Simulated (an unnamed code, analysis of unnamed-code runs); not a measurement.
# V_O (site 2) in Li3VO4 (Pmn2_1), charge 0

One charge state (0) of a vacancy in Li3VO4 (Pmn2_1), run in a cell of 256 host atoms with 1 O taken out.

Method: plane-wave PAW DFT, LDA; relaxation and single points of a defect supercell, in the unnamed code.

**1. The structure**

The cell holds 255 atoms: 96 Li, 32 V and 127 O. Cell: a = 14.362 Å, b = 15.682 Å, c = 16.332 Å, α = 53.3°, β = 61.0°, γ = 65.7°. It derives from Li3VO4 (space group Pmn2_1). Nearest the centre at fractional (0.311, 0.494, 0.756): V110 at 1.70 Å, Li36 at 1.92 Å, Li38 at 1.92 Å, Li105 at 1.94 Å, O62 at 2.76 Å, O119 at 2.81 Å, O120 at 2.81 Å, Li41 at 2.89 Å.

Screening for the image-charge correction: ε∞ = (3.32, 3.19, 3.41), ε0 = (6.21, 5.90, 7.18), computed on the host (DFPT, PBEsol, on the LDA cell), and a cell off the functional's own equilibrium shifts the ionic part.

The cell's shortest repeat is 14.4 Å.

**2. Relaxing the atoms, LDA**

Each atom starts 0.08 Å or so off its site in a random direction: a symmetric start keeps its symmetry, and would miss off-centre moves and Jahn–Teller distortions. Forces are taken at the zone centre alone.

Contents of q0.relax_smeared/input.yaml:

```yaml
crystal:
  lattice:
    - [0.0, 5.32810379, 4.8145771]
    - [6.18849757, 0.0, 4.8145771]
    - [6.18849757, 5.32810379, 0.0]
  atoms:
    - { symbol: Li, position: [0.21530853, 0.79555643, 0.45186853] }
    - { symbol: Li, position: [0.71530853, 0.29555643, 0.95186853] }
    - { symbol: Li, position: [0.29555643, 0.21530853, 0.03726652] }
    - { symbol: Li, position: [0.79555643, 0.71530853, 0.53726652] }
    - { symbol: Li, position: [0.04813147, 0.46273348, 0.28469147] }
    - { symbol: Li, position: [0.54813147, 0.96273348, 0.78469147] }
    - { symbol: Li, position: [0.46273348, 0.54813147, 0.20444357] }
    - { symbol: Li, position: [0.96273348, 0.04813147, 0.70444357] }
    - { symbol: Li, position: [0.34032429, 0.670966, 0.829034] }
    - { symbol: Li, position: [0.84032429, 0.170966, 0.329034] }
    - { symbol: Li, position: [0.170966, 0.34032429, 0.65967571] }
    - { symbol: Li, position: [0.670966, 0.84032429, 0.15967571] }
    - { symbol: V, position: [0.08521509, 0.91628243, 0.08371757] }
    - { symbol: V, position: [0.58521509, 0.41628243, 0.58371757] }
    - { symbol: V, position: [0.41628243, 0.08521509, 0.41478491] }
    - { symbol: V, position: [0.91628243, 0.58521509, 0.91478491] }
    - { symbol: O, position: [0.10247484, 0.0087914, 0.21827506] }
    - { symbol: O, position: [0.60247484, 0.5087914, 0.71827506] }
    - { symbol: O, position: [0.40996991, 0.23874972, 0.76125028] }
    - { symbol: O, position: [0.90996991, 0.73874972, 0.26125028] }
    - { symbol: O, position: [0.32954129, 0.78172494, 0.9912086] }
    - { symbol: O, position: [0.82954129, 0.28172494, 0.4912086] }
    - { symbol: O, position: [0.0087914, 0.60247484, 0.67045871] }
    - { symbol: O, position: [0.5087914, 0.10247484, 0.17045871] }
    - { symbol: O, position: [0.28172494, 0.32954129, 0.39752516] }
    - { symbol: O, position: [0.78172494, 0.82954129, 0.89752516] }
    - { symbol: O, position: [0.12265741, 0.48736876, 0.01263124] }
    - { symbol: O, position: [0.62265741, 0.98736876, 0.51263124] }
    - { symbol: O, position: [0.48736876, 0.62265741, 0.37734259] }
    - { symbol: O, position: [0.98736876, 0.12265741, 0.87734259] }
    - { symbol: O, position: [0.23874972, 0.90996991, 0.59003009] }
    - { symbol: O, position: [0.73874972, 0.40996991, 0.09003009] }
  supercell: [2, 2, 2]
  defects: [{ vacancy: 59 }]
basis:
  ecutwfc: 420
  xc_grid: 2
hamiltonian:
  xc: lda
kpoints:
  mp_grid: { grid: [1, 1, 1] }
scf:
  occupations: { method: fermi_dirac, width: 0.01 }
  max_iter: 100
output:
  forces: true
  charged_corrections: { epsilon: [3.32, 3.19, 3.41], static_epsilon: [6.21, 5.9, 7.18] }
relax:
  f_tol: 0.01
  max_steps: 80
  random_displacement: { amplitude: 0.08, seed: 8 }
checkpoint:
  write: "../q0.relax_smeared.run"
  compress: false
  write_wavefunctions: true
  write_every: 100000
```

On the command line:

```console
$ dft run input.yaml --threads 12 --pin off --max-ram 56524MiB --backend cuda --events-out ev --progress --plain --runs-dir out
```

The program printed:

```text
Engine: dft, aarch64-unknown-linux-gnu
[...]
Pseudopotential: Li, paw, valence charge 3, recommended cutoff 420 eV (normal), Li.paw
Pseudopotential: V, paw, valence charge 13, recommended cutoff 420 eV (normal), V.paw
Pseudopotential: O, paw, valence charge 6, recommended cutoff 420 eV (normal), O.paw
Functional definition: SPW92
[...]
Crystal: 255 atoms, lattice volume = 2540.014 Å³
Basis set: ecut = 420 eV, 49591 PW (Γ), exchange–correlation on 192×216×240 points (8 copies of the dense FFT grid, shifted against one another)
Bands: 988, of which v1, the nominal top of the filled ones, is band 733 counted from 1 (732 counted from 0)
[...]
SCF 1 converged in 13 iterations: F = -181691.625742 eV  dr2 = 2.02e-6
[...]
relax step   1: F+E_penalty+E_count = -181691.62574210 eV  Δ(F+E_penalty+E_count) = +0.000e0 eV  max|allowed force component| = 7.582e0 eV/Å  Δτ_max = 0.0000 Å  (13 SCF iters, dr2 threshold 2.50e-6 eV [...]
[...]
preconditioner: auto → Resta (q_TF=auto, 2.489 Å⁻¹)  ε∞=4.9  [insulator: Δε(μ)=0.651 eV  Ē_g=11.907 eV  σ=0.010 eV  W_gap=1.00  n_scr=670 (ndim 8)  ℏωp=23.5 eV  f_vac=0.026  D(μ)=0.00/eV (n_scr^D=0)   [...]
SCF iter   2: F=—  HF=-181701.533378 eV  |F-HF|=—  |Δ(HF+E_count)|=   3.45e-1  Δρ=5.37e-3  dr2=5.45e-1  ethr=1.43e-4  ⟨swp⟩=7.0  Hψ=1344  notcnv=0  defer=212
[...]
SCF iter   9: F=-181701.424501 eV  HF=-181701.424545 eV  |F-HF|=4.37e-5  |Δ(HF+E_count)|=   8.32e-6  Δρ=4.54e-5  dr2=5.78e-5  ethr=6.82e-9  ⟨swp⟩=1.0  Hψ=2475  notcnv=0
SCF 2 converged in 9 iterations: F = -181701.424501 eV  dr2 = 5.78e-5
[...]
relax step   8: F+E_penalty+E_count = -181705.32604154 eV  Δ(F+E_penalty+E_count) = -4.683e-4 eV  max|allowed force component| = 3.921e-3 eV/Å  Δτ_max = 0.0092 Å  (8 SCF iters, accepted)
[...]
```

It took 16 s on 1 × NVIDIA GB200 with 12 threads of Arm Neoverse V2, shared host; peak memory 2.7 GiB.

Relaxation path:

| step | energy less that of the first step (eV) | largest force component (eV/Å) |
| --- | --- | --- |
| 1 | 0.0000 | 7.5822 |
| 5 | -13.6873 | 0.2174 |
| 8 | -13.7003 | 0.0039 |

The atoms that moved most (Å, from the sites as typed, ahead of the random displacement, the mean shift of all atoms taken out):

| atom | dx | dy | dz | length |
| --- | --- | --- | --- | --- |
| V110 | 0.000 | -0.178 | -0.056 | 0.187 |
| Li105 | 0.000 | -0.046 | 0.160 | 0.167 |
| Li38 | 0.080 | -0.007 | -0.043 | 0.091 |
| Li36 | -0.080 | -0.007 | -0.042 | 0.091 |
| O120 | 0.054 | 0.034 | 0.047 | 0.080 |
| O119 | -0.054 | 0.034 | 0.047 | 0.080 |
| O62 | 0.000 | 0.041 | -0.034 | 0.053 |
| O127 | 0.000 | -0.037 | 0.036 | 0.052 |

The largest force component ends at 0.0039 eV/Å, within the tolerance of 0.01 eV/Å. The energy fell by 13.70 eV, counted from the randomly displaced start.

Neighbours of the ideal centre at the end:

| atom | distance (Å) |
| --- | --- |
| V110 | 1.890 |
| Li38 | 1.986 |
| Li36 | 1.993 |
| Li105 | 2.097 |
| O62 | 2.761 |
| O120 | 2.804 |
| O119 | 2.809 |
| Li41 | 2.903 |

**3. Levels and charges at this geometry**

This run also reports how far each state near the gap is spread.

Contents of q0.point/input.yaml:

```yaml
crystal:
  checkpoint: "../q0.relax_smeared.run"
  host: checkpoint
basis:
  ecutwfc: 420
  xc_grid: 2
hamiltonian:
  xc: lda
kpoints:
  mp_grid: { grid: [1, 1, 1] }
scf:
  occupations: { method: fermi_dirac, width: 0.01 }
  max_iter: 100
output:
  forces: true
  eigenvalues: true
  charged_corrections:
    epsilon: [3.32, 3.19, 3.41]
    static_epsilon: [6.21, 5.9, 7.18]
    defect_position: [0.311329, 0.493684, 0.756316]
  eigenstates: { localisation: true }
  populations: true
  band_densities: [{ bands: [v1, v1] }, { bands: [c1, c1] }]
  write_density: true
  write_potential: true
  volumetric_format: npy
  elf: true
checkpoint:
  write: "../q0.point.run"
  compress: false
  write_wavefunctions: false
  write_every: 100000
```

The program printed:

```text
crystal.checkpoint: the structure is that of <dir>, a `relax` run, at its step 8: its result, under lda at a charge of 0 e; 255 atoms read, 0 with a starting moment; no density is read with it (checkp [...]
[...]
Crystal: 255 atoms, lattice volume = 2540.014 Å³
Basis set: ecut = 420 eV, 49591 PW (Γ), exchange–correlation on 192×216×240 points (8 copies of the dense FFT grid, shifted against one another)
Bands: 988, of which v1, the nominal top of the filled ones, is band 733 counted from 1 (732 counted from 0)
[...]
SCF iter   2: F=—  HF=-181706.132391 eV  |F-HF|=—  |Δ(HF+E_count)|=    1.51e0  Δρ=1.29e-2  dr2=4.47e0  ethr=5.32e-4  ⟨swp⟩=3.0  Hψ=1894  notcnv=0  defer=201
[...]
SCF iter  14: F=—  HF=-181705.326042 eV  |F-HF|=—  |Δ(HF+E_count)|=   6.91e-8  Δρ=2.11e-6  dr2=1.51e-7  ethr=4.55e-11  ⟨swp⟩=2.0  Hψ=1309  notcnv=0  defer=191
SCF iter  15: F=-181705.326041 eV  HF=-181705.326042 eV  |F-HF|=4.19e-8  |Δ(HF+E_count)|=   4.02e-8  Δρ=1.33e-6  dr2=5.36e-8  ethr=6.82e-12  ⟨swp⟩=16.0  Hψ=7424  notcnv=0
SCF 1 converged in 15 iterations: F = -181705.326041 eV  dr2 = 5.36e-8
[...]
SCF converged after 15 iterations
[...]
spilling = 0.006299 (of n_electrons = 1466.000000)
--- Band densities, each state counted as filled ---
[...]
```

Wall time 5.9 s (1 × NVIDIA GB200 with 12 threads); peak memory 2 GiB.

From eigenstates.tsv, first k-point; energies on the run's zero. The participation number counts the atoms that a state is spread over, of 255; bands count from 0.

| spin | band | energy (eV) | occupation | participation | largest share on | share |
| --- | --- | --- | --- | --- | --- | --- |
| both | 727 | 3.197 | 2.00 | 109.5 | O63 | 0.02 |
| both | 728 | 3.205 | 2.00 | 109.6 | O82 | 0.02 |
| both | 729 | 3.205 | 2.00 | 131.3 | O122 | 0.02 |
| both | 730 | 3.212 | 2.00 | 119.9 | O62 | 0.02 |
| both | 731 | 3.252 | 2.00 | 108.1 | O122 | 0.02 |
| both | 732 | 6.277 | 2.00 | 2.9 | V110 | 0.57 |
| both | 733 | 7.359 | 0.00 | 19.8 | V48 | 0.19 |
| both | 734 | 7.363 | 0.00 | 28.3 | V48 | 0.12 |
| both | 735 | 7.385 | 0.00 | 29.9 | V79 | 0.09 |
| both | 736 | 7.389 | 0.00 | 16.2 | V48 | 0.18 |
| both | 737 | 7.397 | 0.00 | 24.2 | V172 | 0.13 |

Under LDA at the zone centre alone, the highest filled state is spread over 3 of 255 atoms, and the lowest empty one, 1.08 eV above it, is spread over 20 of 255 atoms.

From the caveats of place-levels on the LDA run of this state at the zone centre alone, each cut to its opening words:

- charge 0: its only k-point is the zone centre, where a defect's energies can be off by tenths of an eV or more

**4. What came out**

| Quantity | Value |
| --- | --- |
| charge | 0 |
| total moment | none, the run has no spin polarisation |
| energy gained in the first finished relaxation of this state as set up | 13.70 eV, from the randomly displaced start |
| largest displacement from the ideal sites | 0.19 Å |
| atoms nearest to the centre | V 1.89, Li 1.99, Li 1.99, Li 2.10, O 2.76, O 2.80, O 2.81 Å |
| highest filled state at the first k-point | spread over 3 of 255 atoms |
| lowest empty state at the first k-point | 1.08 eV above it, spread over 20 of 255 atoms |

What this shows: At charge 0 the cell relaxes by 13.70 eV from its start (a figure that depends in part on that start) in its first finished relaxation; after the last one (LDA) atoms stand up to 0.19 Å from the ideal sites; at the first k-point the highest filled state is spread over 3 of 255 atoms and the lowest empty one lies 1.08 eV above it. place-levels (LDA) holds charge 0 at 0 μB, and puts (+1/0) at 2.69 eV above the valence top, with a gap of 4.10 eV. The energy fell by 13.700 eV from the randomly displaced start; against the sites as typed, V110 ends farthest off, by 0.19 Å, once the mean shift is taken out. Limits: LDA makes the gap too small and tends to spread out bound carriers.

[Logs are printed without paths, hosts, clocks, repeated set-up lines and the standing remarks that a program may print on its own settings, such as how far it seeks lower states.]

[Hosts, paths, dates, database ids (printed as entryN), source tags and the programs' standing remarks are cut or masked in the printed files.]

[A defect's name tells the site on which it was built; relaxed atoms can leave that site.]

[For some hosts the program warned that the k-mesh of the response run may be too coarse for force constants and the static dielectric constant; such warnings are not shown here.]
